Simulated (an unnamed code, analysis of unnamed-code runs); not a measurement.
**Preparing SrCl2 (Fm-3m) as a host crystal**

Aim: the runs on the perfect crystal SrCl2 (Fm-3m) that a defect calculation needs first.

Program: the unnamed code. Level of theory: plane-wave PAW DFT, r2SCAN; relaxation of the host's cell and atoms, in the first sound run; inputs show where later runs differ. Results are calculated unless marked as measured.

### 1. Set-up

It takes space group Fm-3m (No. 225, cubic). The conventional cell has a = 6.999 Å, b = 6.999 Å, c = 6.999 Å, α = 90.00°, β = 90.00°, γ = 90.00°. Nearest to Sr lie 8 Cl at 3.03 Å. Nearest to Cl lie 4 Sr at 3.03 Å. Farther neighbours and most contacts between anions are not listed.

### 2. Host cell relaxation

Cell and atoms are relaxed together, until forces and stress fall under their thresholds.

cell/input.yaml reads:

```yaml
crystal:
  lattice:
    - [0.0, 3.4997473, 3.4997473]
    - [3.4997473, 0.0, 3.4997473]
    - [3.4997473, 3.4997473, 0.0]
  atoms:
    - { symbol: Sr, position: [0.0, 0.0, 0.0] }
    - { symbol: Cl, position: [0.75, 0.75, 0.75] }
    - { symbol: Cl, position: [0.25, 0.25, 0.25] }
basis:
  ecutwfc: 500
  xc_grid: 2
hamiltonian:
  xc: r2scan
kpoints:
  mp_grid: { grid: [7, 7, 7] }
scf:
  occupations: { method: fixed }
  max_iter: 100
relax:
  f_tol: 0.005
  max_steps: 60
  cell: {}
output:
  forces: true
  stress: true
checkpoint:
  write: "../cell.run"
  compress: false
  write_wavefunctions: false
  write_every: 100000
```

On the command line:

```console
dft run input.yaml --threads 4 --pin off --max-ram 7536MiB --backend cpu --events-out ev --progress --plain --runs-dir out
```

Numbers of over 12 decimals in the logs are rounded to 6 here.

Output:

```text
[... repeated set-up lines and file paths are left out, and long positions are rounded to six places ...]
Engine: dft, x86_64-unknown-linux-gnu
Pseudopotentials: kind: paw
Pseudopotential: Sr, paw, valence charge 10, recommended cutoff 500 eV (meta_gga), Sr.paw
Pseudopotential: Cl, paw, valence charge 7, recommended cutoff 500 eV (meta_gga), Cl.paw
Functional definition: r2SCAN
  parameter k0 = 0.174
  parameter k1 = 0.065
  parameter a1 = 4.9479
  exchange = r2scan_x(k0 = k0, k1 = k1, a1 = a1)
  correlation = r2scan_c
Crystal: 3 atoms, lattice volume = 85.731 Å³
Basis set: ecut = 500 eV, 2109 PW (Γ), exchange–correlation on 80×80×80 points (8 copies of the dense FFT grid, shifted against one another)
Bands: 16, of which v1, the nominal top of the filled ones, is band 12 counted from 1 (11 counted from 0)
Symmetry: 48 space group operations
Space group: Fm-3m (ITA 225), of the structure as read, at distance tolerance 4.4e-5 Å
k-points: 20 of 343
Non-local potential: Sr, projectors of the file, l = 0: 3, l = 1: 2, l = 2: 2
Non-local potential: Cl, projectors of the file, l = 0: 2, l = 1: 2, l = 2: 2
PAW form: soft (Blöchl's): semilocal exchange-correlation on the pseudo side does not see the compensation charge
PAW frozen core: Sr, regenerated for the run's functional (the file was generated under x = pbe(κ = 0.804, μ = 0.219515), c = pbe(β = 0.066725))
PAW frozen core: Cl, regenerated for the run's functional (the file was generated under x = pbe(κ = 0.804, μ = 0.219515), c = pbe(β = 0.066725))
PAW one-centre angular grid: Sr, 302 points (default); XC on 160 Gauss nodes
PAW one-centre angular grid: Cl, 302 points (default); XC on 160 Gauss nodes
Initial density: superposition of atomic densities (neutral atoms: chi_scale 0, normalization atom), corrected by the library's trained network
Initial wavefunctions: pseudopotential atomic-orbital guess
Functional: x = r2scan, c = r2scan; τ floored in thin density (d = 2e-4 eV/Å³)
SCF iter   1: F=—  HF=-5730.670903 eV  |F-HF|=—  |Δ(HF+E_count)|=         —  Δρ=3.97e-3  dr2=7.78e-3  dr2_τ=7.52e-3  ethr=1.77e-3  ⟨swp⟩=6.7  Hψ=1931  notcnv=0  defer=31
preconditioner: auto → none  [insulator: Δε(μ)=6.003 eV  Ē_g=14.939 eV  n_scr=14 (ndim 8)  ℏωp=18.8 eV  f_vac=0.093  ε∞_Penn≈2.6]
SCF iter   2: F=—  HF=-5730.715665 eV  |F-HF|=—  |Δ(HF+E_count)|=   4.48e-2  Δρ=1.95e-3  dr2=1.64e-3  dr2_τ=1.54e-4  ethr=3.24e-5  ⟨swp⟩=3.0  Hψ=814  notcnv=0  defer=35
SCF iter   3: F=—  HF=-5730.715915 eV  |F-HF|=—  |Δ(HF+E_count)|=   2.49e-4  Δρ=4.96e-4  dr2=1.86e-4  dr2_τ=4.30e-5  ethr=6.84e-6  ⟨swp⟩=3.0  Hψ=600  notcnv=0  defer=38
SCF iter   4: F=—  HF=-5730.715875 eV  |F-HF|=—  |Δ(HF+E_count)|=   4.02e-5  Δρ=6.63e-5  dr2=1.69e-6  dr2_τ=6.66e-7  ethr=7.74e-7  ⟨swp⟩=2.0  Hψ=451  notcnv=0  defer=38
SCF iter   5: F=—  HF=-5730.715888 eV  |F-HF|=—  |Δ(HF+E_count)|=   1.34e-5  Δρ=1.93e-5  dr2=2.00e-7  dr2_τ=3.89e-8  ethr=7.04e-9  ⟨swp⟩=2.0  Hψ=560  notcnv=0  defer=10
SCF iter   6: F=-5730.715888 eV  HF=-5730.715888 eV  |F-HF|=7.68e-9  |Δ(HF+E_count)|=   2.65e-8  Δρ=3.42e-6  dr2=1.27e-8  dr2_τ=8.00e-9  ethr=4.17e-10  ⟨swp⟩=5.0  Hψ=1334  notcnv=0
SCF 1 converged in 6 iterations: F = -5730.715888 eV  dr2 = 1.27e-8
  greatest PAW one-centre occupation: 0.988 electrons in one spin orbital (limit 2), on the Sr atom at site 0 (counted from 0), in its partial waves of l = 0
relax step   1: F+E_penalty+E_count = -5730.71588805 eV  Δ(F+E_penalty+E_count) = +0.000e0 eV  max|allowed force component| = 9.637e-19 eV/Å  Δτ_max = 0.0000 Å  P = -0.080 GPa  Ω = 85.731 Å³  (6 SCF iters, dr2 threshold 1.00e-7 eV, accepted)
[... the SCF cycles and remarks between the steps are left out from here to the last step ...]
relax step   2: F+E_penalty+E_count = -5730.71595042 eV  Δ(F+E_penalty+E_count) = -6.237e-5 eV  max|allowed force component| = 6.072e-18 eV/Å  Δτ_max = 0.0000 Å  P = +0.001 GPa  Ω = 85.546 Å³  energy of the carried Pulay correction = +1.655e-5 eV  (4 SCF iters, dr2 threshold 1.60e-8 eV, accepted)
Initial wavefunctions: pseudopotential atomic-orbital guess (no wavefunctions were taken with the density)
iter 1 solved again at ethr=8.29e-8 eV; its pass at ethr=3.10e-3 eV (dr2=1.99e-5 eV) is discarded
SCF iter   1: F=—  HF=-5730.715917 eV  |F-HF|=—  |Δ(HF+E_count)|=         —  Δρ=4.58e-6  dr2=4.38e-9  dr2_τ=1.20e-8  ethr=8.29e-8  ⟨swp⟩=4.2  Hψ=2995  notcnv=0  defer=37
eigensolver tolerance schedule: the retry pair's looser diagonalisation over-reported the residual by 4543.47 of it (diagonalisation noise at 0.14 of the residual, at the tolerance the schedule requests for it); [...]
SCF iter   2: F=—  HF=-5730.715922 eV  |F-HF|=—  |Δ(HF+E_count)|=   4.59e-6  Δρ=2.43e-6  dr2=9.57e-10  dr2_τ=5.35e-10  ethr=1.82e-11  ⟨swp⟩=3.3  Hψ=755  notcnv=0  defer=35
SCF iter   3: F=—  HF=-5730.715922 eV  |F-HF|=—  |Δ(HF+E_count)|=   2.62e-9  Δρ=6.24e-7  dr2=1.81e-10  dr2_τ=7.57e-11  ethr=3.99e-12  ⟨swp⟩=2.0  Hψ=540  notcnv=0  defer=35
SCF iter   4: F=-5730.715922 eV  HF=-5730.715922 eV  |F-HF|=0.00e0  |Δ(HF+E_count)|=  1.17e-10  Δρ=9.10e-8  dr2=6.10e-12  dr2_τ=1.90e-12  ethr=1.00e-12  ⟨swp⟩=5.0  Hψ=1799  notcnv=0
SCF 3 converged in 4 iterations: F = -5730.715922 eV  dr2 = 6.10e-12
relax step   3: F+E_penalty+E_count = -5730.71592178 eV  Δ(F+E_penalty+E_count) = +2.864e-5 eV  max|allowed force component| = 5.879e-18 eV/Å  Δτ_max = 0.0000 Å  P = +0.001 GPa  Ω = 85.546 Å³  stress off target by 7.99e-4 GPa  SCF on the basis re-selected at this cell (its energy is not comparable with the rows above)  (4 SCF iters)
basis re-selected at this cell: Δ(F+E_penalty+E_count) = +2.864e-5 eV, ΔP = -0.000 GPa vs the last step (what re-selecting the basis moved, of the pressure what is left beyond the Pulay correction that the steps carried, after the strain that the cell walked [...]
SCF converged after 4 iterations
Free energy (F): -5730.715922 eV
Harris-Foulkes:  -5730.715922 eV  (|F-HF|=0.00e0)
Internal energy: -5730.715922 eV  (E = F + TS)
E sigma→0 (E₀):  -5730.715922 eV
Fermi energy:    2.618991 eV
--- Per-component energies (eV) ---
  E_band       = -164.400108
  E_kinetic    = 567.935337
  E_local      = -1184.439223  (includes V_loc(G=0)·N_el)
  E_nonlocal   = 257.763209
  E_hartree    = 325.981404
  E_xc         = -373.231772
  E_vxc        = -448.897757  (∫ρ·V_xc dr)
  E_paw        = -4048.784456  (= ΣΔE_a)
  E_vpaw       = -32.305870  (= ΣTr[D̂ρ^β])
  E_aug_tail   = 0.000070  (compensation charges beyond the density's cutoff)
  E_vtau       = 23.581296  (kinetic-family band-sum trace: ∫τ·v_τ [+ j·A + Jᵃ·Aᵃ] dr)
  E_ewald      = -1275.521641
  E_core_change = -0.418850  (= ΣΔE_core)
  E_smearing   = -0.000000  (= −TS)
  E_closure    = -0.000000  (closes the sum)
  Σ components = -5730.715922   (vs F -5730.715922, Δ=0.00e0)
--- Forces (eV/Å), atoms counted from 1 ---
  atom   1  Sr    -0.00000000     0.00000000    -0.00000000
  atom   2  Cl    -0.00000000    -0.00000000     0.00000000
  atom   3  Cl     0.00000000     0.00000000    -0.00000000
  max |Σ_I F_I| component: 1.73e-18 eV/Å
--- Stress (GPa, compression-positive) ---
        0.000799      -0.000000      -0.000000
       -0.000000       0.000799      -0.000000
       -0.000000      -0.000000       0.000799
  P = ⅓ Tr σ = 0.0008 GPa (0.008 kbar)
--- Relaxed structure (2 steps of the walk, 2 accepted, 1 SCFs on fresh bases) ---
  F+E_penalty+E_count = -5730.71592178 eV   max|allowed force component| = 5.879e-18 eV/Å   (the final SCF, on the basis selected at the relaxed cell)
  cell:  # Å, volume = 85.5464 Å³
    - [0, 3.497227, 3.497227]
    - [3.497227, 0, 3.497227]
    - [3.497227, 3.497227, 0]
  atoms:
    - { symbol: Sr, position: [0, 0, 0] }
    - { symbol: Cl, position: [0.75, 0.75, 0.75] }
    - { symbol: Cl, position: [0.25, 0.25, 0.25] }
```

Elapsed: 0.99 s, on 4 threads of AMD EPYC 9R45, shared host; peak memory 0.47 GiB.

Little changed from the start: no atom moved by 0.005 Å and no cell edge by 0.1 %.

This step gave:

```yaml
pressure: 7.99e-4 GPa
```

### 3. Primitive cell on a dense mesh

A dense mesh gives the host's converged energy, against which the supercell's sampling is tested.

This step: plane-wave PAW DFT, r2SCAN; single point of the host's primitive cell on a dense mesh (unnamed code).

dense/input.yaml reads:

```yaml
crystal:
  lattice:
    - [0.0, 3.4972272825, 3.4972272825]
    - [3.4972272825, 0.0, 3.4972272825]
    - [3.4972272825, 3.4972272825, 0.0]
  atoms:
    - { symbol: Sr, position: [0.0, 0.0, 0.0] }
    - { symbol: Cl, position: [0.75, 0.75, 0.75] }
    - { symbol: Cl, position: [0.25, 0.25, 0.25] }
basis:
  ecutwfc: 500
  xc_grid: 2
hamiltonian:
  xc: r2scan
kpoints:
  mp_grid: { grid: [7, 7, 7] }
scf:
  occupations: { method: fermi_dirac, width: 0.01 }
  max_iter: 80
```

Output:

```text
[...]
Crystal: 3 atoms, lattice volume = 85.546 Å³
Basis set: ecut = 500 eV, 2109 PW (Γ), exchange–correlation on 80×80×80 points (8 copies of the dense FFT grid, shifted against one another)
Bands: 16, of which v1, the nominal top of the filled ones, is band 12 counted from 1 (11 counted from 0)
Symmetry: 48 space group operations
[...]
k-points: 20 of 343
[...]
SCF iter   1: F=—  HF=-5730.669730 eV  |F-HF|=—  |Δ(HF+E_count)|=         —  Δρ=3.97e-3  dr2=7.87e-3  dr2_τ=7.60e-3  ethr=1.77e-3  ⟨swp⟩=9.6  Hψ=2358  notcnv=0
[...]
SCF iter   6: F=-5730.715922 eV  HF=-5730.715922 eV  |F-HF|=1.34e-10  |Δ(HF+E_count)|=   5.47e-8  Δρ=1.76e-6  dr2=2.04e-9  dr2_τ=1.69e-9  ethr=3.47e-10  ⟨swp⟩=1.0  Hψ=950  notcnv=0
SCF 1 converged in 6 iterations: F = -5730.715922 eV  dr2 = 2.04e-9
[...]
SCF converged after 6 iterations
Free energy (F): -5730.715922 eV
[...]
Internal energy: -5730.715922 eV  (E = F + TS)
E sigma→0 (E₀):  -5730.715922 eV
Fermi energy:    5.618159 eV
[...]
```

Elapsed: 0.36 s, on 4 threads; peak memory 0.43 GiB; 1.1 s of CPU time.

In the SCF lines HF is the Harris–Foulkes energy and dr2 the Hartree energy of the density residual, in eV; the loop may stop once dr2 is under the threshold and the program's other checks hold. Hψ counts applications of the Hamiltonian.

### 4. Self-consistent run

This step: plane-wave PAW DFT, r2SCAN; single point of the defect-free supercell, a test of its k-points (unnamed code).

System of this step: SrCl2 (Fm-3m). The cell holds 48 atoms: 16 Sr and 32 Cl. Its edges and angles: a = 12.115 Å, b = 12.115 Å, c = 12.115 Å, α = 109.5°, β = 109.5°, γ = 109.5°.

pristine.sampling/input.yaml reads:

```yaml
crystal:
  lattice:
    - [-6.994454565, 6.994454565, 6.994454565]
    - [6.994454565, -6.994454565, 6.994454565]
    - [6.994454565, 6.994454565, -6.994454565]
  atoms:
    - { symbol: Sr, position: [0.0, 0.0, 0.0] }
    - { symbol: Sr, position: [0.0, 0.25, 0.75] }
    - { symbol: Sr, position: [0.0, 0.5, 0.5] }
    - { symbol: Sr, position: [0.0, 0.75, 0.25] }
    - { symbol: Sr, position: [0.25, 0.0, 0.75] }
    - { symbol: Sr, position: [0.25, 0.25, 0.5] }
    - { symbol: Sr, position: [0.25, 0.5, 0.25] }
    - { symbol: Sr, position: [0.25, 0.75, 0.0] }
    - { symbol: Sr, position: [0.5, 0.0, 0.5] }
    - { symbol: Sr, position: [0.5, 0.25, 0.25] }
    - { symbol: Sr, position: [0.5, 0.5, 0.0] }
    - { symbol: Sr, position: [0.5, 0.75, 0.75] }
    - { symbol: Sr, position: [0.75, 0.0, 0.25] }
    - { symbol: Sr, position: [0.75, 0.25, 0.0] }
    - { symbol: Sr, position: [0.75, 0.5, 0.75] }
    - { symbol: Sr, position: [0.75, 0.75, 0.5] }
    - { symbol: Cl, position: [0.0, 0.0, 0.25] }
    - { symbol: Cl, position: [0.0, 0.25, 0.0] }
    - { symbol: Cl, position: [0.0, 0.5, 0.75] }
    - { symbol: Cl, position: [0.0, 0.75, 0.5] }
    - { symbol: Cl, position: [0.25, 0.0, 0.0] }
    - { symbol: Cl, position: [0.25, 0.25, 0.75] }
    - { symbol: Cl, position: [0.25, 0.5, 0.5] }
    - { symbol: Cl, position: [0.25, 0.75, 0.25] }
    - { symbol: Cl, position: [0.5, 0.0, 0.75] }
    - { symbol: Cl, position: [0.5, 0.25, 0.5] }
    - { symbol: Cl, position: [0.5, 0.5, 0.25] }
    - { symbol: Cl, position: [0.5, 0.75, 0.0] }
    - { symbol: Cl, position: [0.75, 0.0, 0.5] }
    - { symbol: Cl, position: [0.75, 0.25, 0.25] }
    - { symbol: Cl, position: [0.75, 0.5, 0.0] }
    - { symbol: Cl, position: [0.75, 0.75, 0.75] }
    - { symbol: Cl, position: [0.0, 0.0, 0.75] }
    - { symbol: Cl, position: [0.0, 0.25, 0.5] }
    - { symbol: Cl, position: [0.0, 0.5, 0.25] }
    - { symbol: Cl, position: [0.0, 0.75, 0.0] }
    - { symbol: Cl, position: [0.25, 0.0, 0.5] }
    - { symbol: Cl, position: [0.25, 0.25, 0.25] }
    - { symbol: Cl, position: [0.25, 0.5, 0.0] }
    - { symbol: Cl, position: [0.25, 0.75, 0.75] }
    - { symbol: Cl, position: [0.5, 0.0, 0.25] }
    - { symbol: Cl, position: [0.5, 0.25, 0.0] }
    - { symbol: Cl, position: [0.5, 0.5, 0.75] }
    - { symbol: Cl, position: [0.5, 0.75, 0.5] }
    - { symbol: Cl, position: [0.75, 0.0, 0.0] }
    - { symbol: Cl, position: [0.75, 0.25, 0.75] }
    - { symbol: Cl, position: [0.75, 0.5, 0.5] }
    - { symbol: Cl, position: [0.75, 0.75, 0.25] }
basis:
  ecutwfc: 500
  xc_grid: 2
hamiltonian:
  xc: r2scan
kpoints:
  mp_grid: { grid: [1, 1, 1] }
scf:
  occupations: { method: fermi_dirac, width: 0.01 }
  max_iter: 80
```

Output:

```text
[...]
Crystal: 48 atoms, lattice volume = 1368.742 Å³
Basis set: ecut = 500 eV, 34881 PW (Γ), exchange–correlation on 180×180×180 points (8 copies of the dense FFT grid, shifted against one another)
Bands: 240, of which v1, the nominal top of the filled ones, is band 192 counted from 1 (191 counted from 0)
Symmetry: 768 space group operations
[...]
k-points: 1
[...]
SCF iter   1: F=—  HF=-91690.538254 eV  |F-HF|=—  |Δ(HF+E_count)|=         —  Δρ=3.95e-3  dr2=1.26e-1  dr2_τ=1.25e-1  ethr=1.77e-3  ⟨swp⟩=14.0  Hψ=1534  notcnv=0  defer=3
[...]
SCF iter   3: F=—  HF=-91691.271329 eV  |F-HF|=—  |Δ(HF+E_count)|=   9.29e-4  Δρ=2.33e-4  dr2=6.75e-4  dr2_τ=1.49e-4  ethr=1.04e-5  ⟨swp⟩=3.0  Hψ=379  notcnv=0  defer=26
automatic band count: iteration 3 solves 222 bands in place of 240: the levels show a gap, and the empty bands left out lie too high to hold charge; the band table lists the bands solved (type scf.n_extra_bands for more)
SCF iter   4: F=—  HF=-91691.269460 eV  |F-HF|=—  |Δ(HF+E_count)|=   1.87e-3  Δρ=5.62e-5  dr2=4.25e-5  dr2_τ=1.19e-5  ethr=1.76e-7  ⟨swp⟩=2.0  Hψ=392  notcnv=0  defer=26
[...]
SCF iter   6: F=-91691.269491 eV  HF=-91691.269491 eV  |F-HF|=8.58e-8  |Δ(HF+E_count)|=   2.45e-6  Δρ=2.70e-6  dr2=2.00e-7  dr2_τ=2.41e-8  ethr=2.60e-10  ⟨swp⟩=3.0  Hψ=496  notcnv=0
SCF 1 converged in 6 iterations: F = -91691.269491 eV  dr2 = 2.00e-7
[...]
SCF converged after 6 iterations
Free energy (F): -91691.269491 eV
[...]
Internal energy: -91691.269491 eV  (E = F + TS)
E sigma→0 (E₀):  -91691.269491 eV
Fermi energy:    5.633707 eV
[...]
```

Run time: 3.3 s. Hardware: 4 threads; peak memory 1.9 GiB.

This step gave:

| Quantity | Value |
| --- | --- |
| energy over dense mesh | 0.003860 eV/atom |

### 5. Defect free supercell relaxed from its symmetric sites

This cell, the one that will hold the defects, is built from the relaxed host. Symmetry fixes every atom, so this run gives the energy of the symmetric cell at the supercell's k-points, the reference for the test of stability.

This step: plane-wave PAW DFT, r2SCAN; relaxation of the defect-free supercell from its symmetric sites (unnamed code).

pristine.symmetric/input.yaml, as its differences from pristine.sampling/input.yaml of step 4:

```diff
@@ -64 +64,12 @@
   max_iter: 80
+output:
+  forces: true
+relax:
+  f_tol: 0.01
+  max_steps: 60
+  escape_saddle: false
+checkpoint:
+  write: "../pristine.symmetric.run"
+  compress: false
+  write_wavefunctions: false
+  write_every: 100000
```

Output:

```text
[...]
Crystal: 48 atoms, lattice volume = 1368.742 Å³
Basis set: ecut = 500 eV, 34881 PW (Γ), exchange–correlation on 180×180×180 points (8 copies of the dense FFT grid, shifted against one another)
Bands: 240, of which v1, the nominal top of the filled ones, is band 192 counted from 1 (191 counted from 0)
Symmetry: 768 space group operations
[...]
k-points: 1
[...]
SCF iter   1: F=—  HF=-91690.538247 eV  |F-HF|=—  |Δ(HF+E_count)|=         —  Δρ=3.95e-3  dr2=1.26e-1  dr2_τ=1.25e-1  ethr=1.77e-3  ⟨swp⟩=14.0  Hψ=1534  notcnv=0  defer=3
[...]
SCF iter   7: F=-91691.269491 eV  HF=-91691.269491 eV  |F-HF|=1.92e-8  |Δ(HF+E_count)|=   1.25e-7  Δρ=9.42e-7  dr2=1.38e-8  dr2_τ=1.46e-9  ethr=2.60e-11  ⟨swp⟩=4.0  Hψ=706  notcnv=0
SCF 1 converged in 7 iterations: F = -91691.269491 eV  dr2 = 1.38e-8
[...]
relax step   1: F+E_penalty+E_count = -91691.26949133 eV  Δ(F+E_penalty+E_count) = +0.000e0 eV  max|allowed force component| = 3.824e-24 eV/Å  Δτ_max = 0.0000 Å  (7 SCF iters, accepted)
[...]
SCF iter   2: F=-91691.269491 eV  HF=-91691.269491 eV  |F-HF|=9.98e-9  |Δ(HF+E_count)|=   1.11e-8  Δρ=4.96e-7  dr2=4.89e-9  dr2_τ=1.42e-10  ethr=3.60e-12  ⟨swp⟩=3.0  Hψ=529  notcnv=0
SCF 2 converged in 2 iterations: F = -91691.269491 eV  dr2 = 4.89e-9
SCF converged after 2 iterations
Free energy (F): -91691.269491 eV
[...]
Internal energy: -91691.269491 eV  (E = F + TS)
E sigma→0 (E₀):  -91691.269491 eV
Fermi energy:    5.633606 eV
[...]
--- Relaxed structure (1 steps of the walk, 1 accepted, 0 SCFs on fresh bases) ---
  F+E_penalty+E_count = -91691.26949133 eV   max|allowed force component| = 3.824e-24 eV/Å
  atoms:
    - { symbol: Sr, position: [0.0, 0.0, 0.0] }
    - { symbol: Sr, position: [0.0, 0.250000, 0.75] }
    - { symbol: Sr, position: [0.0, 0.5, 0.5] }
    - { symbol: Sr, position: [0.0, 0.75, 0.250000] }
    - { symbol: Sr, position: [0.250000, 0.0, 0.75] }
    - { symbol: Sr, position: [0.25, 0.25, 0.5] }
    - { symbol: Sr, position: [0.250000, 0.5, 0.25] }
    - { symbol: Sr, position: [0.250000, 0.75, 0.0] }
    - { symbol: Sr, position: [0.5, 0.0, 0.5] }
    - { symbol: Sr, position: [0.5, 0.250000, 0.25] }
    - { symbol: Sr, position: [0.5, 0.5, 0.0] }
    - { symbol: Sr, position: [0.5, 0.750000, 0.750000] }
    - { symbol: Sr, position: [0.75, 0.0, 0.250000] }
    - { symbol: Sr, position: [0.75, 0.250000, 0.0] }
    - { symbol: Sr, position: [0.750000, 0.5, 0.750000] }
    - { symbol: Sr, position: [0.750000, 0.750000, 0.5] }
    - { symbol: Cl, position: [0.0, 0.0, 0.25] }
    - { symbol: Cl, position: [0.0, 0.25, 0.0] }
    - { symbol: Cl, position: [0.0, 0.500000, 0.750000] }
    - { symbol: Cl, position: [0.0, 0.750000, 0.500000] }
    - { symbol: Cl, position: [0.25, 0.0, 0.0] }
    - { symbol: Cl, position: [0.25, 0.25, 0.750000] }
    - { symbol: Cl, position: [0.25, 0.500000, 0.5] }
    - { symbol: Cl, position: [0.25, 0.750000, 0.25] }
    - { symbol: Cl, position: [0.500000, 0.0, 0.750000] }
    - { symbol: Cl, position: [0.500000, 0.25, 0.5] }
    - { symbol: Cl, position: [0.5, 0.5, 0.25] }
    - { symbol: Cl, position: [0.500000, 0.750000, 0.0] }
    - { symbol: Cl, position: [0.750000, 0.0, 0.500000] }
    - { symbol: Cl, position: [0.750000, 0.25, 0.25] }
    - { symbol: Cl, position: [0.750000, 0.500000, 0.0] }
    - { symbol: Cl, position: [0.750000, 0.750000, 0.750000] }
    - { symbol: Cl, position: [0.0, 0.0, 0.750000] }
    - { symbol: Cl, position: [0.0, 0.250000, 0.5] }
    - { symbol: Cl, position: [0.0, 0.5, 0.250000] }
    - { symbol: Cl, position: [0.0, 0.750000, 0.0] }
    - { symbol: Cl, position: [0.250000, 0.0, 0.5] }
    - { symbol: Cl, position: [0.25, 0.25, 0.25] }
    - { symbol: Cl, position: [0.250000, 0.5, 0.0] }
    - { symbol: Cl, position: [0.250000, 0.750000, 0.750000] }
    - { symbol: Cl, position: [0.5, 0.0, 0.250000] }
    - { symbol: Cl, position: [0.5, 0.250000, 0.0] }
    - { symbol: Cl, position: [0.5, 0.5, 0.750000] }
    - { symbol: Cl, position: [0.500000, 0.750000, 0.5] }
    - { symbol: Cl, position: [0.750000, 0.0, 0.0] }
    - { symbol: Cl, position: [0.750000, 0.250000, 0.750000] }
    - { symbol: Cl, position: [0.750000, 0.500000, 0.5] }
    - { symbol: Cl, position: [0.750000, 0.750000, 0.25] }
```

Run time: 5.3 s. Hardware: 4 threads; peak memory 1.9 GiB.

The forces vanish from the start, and no atom moves.

(Continued in part 2 of 2.)

[Logs are printed without paths, hosts, clocks, repeated set-up lines and the standing remarks that a program may print on its own settings, such as how far it seeks lower states.]

[Hosts, paths, dates, database ids (printed as entryN), source tags and the programs' standing remarks are cut or masked in the printed files.]

[Runs of the host that timed out are not shown.]

[For some hosts the program warned that the k-mesh of the response run may be too coarse for force constants and the static dielectric constant; such warnings are not always shown.]
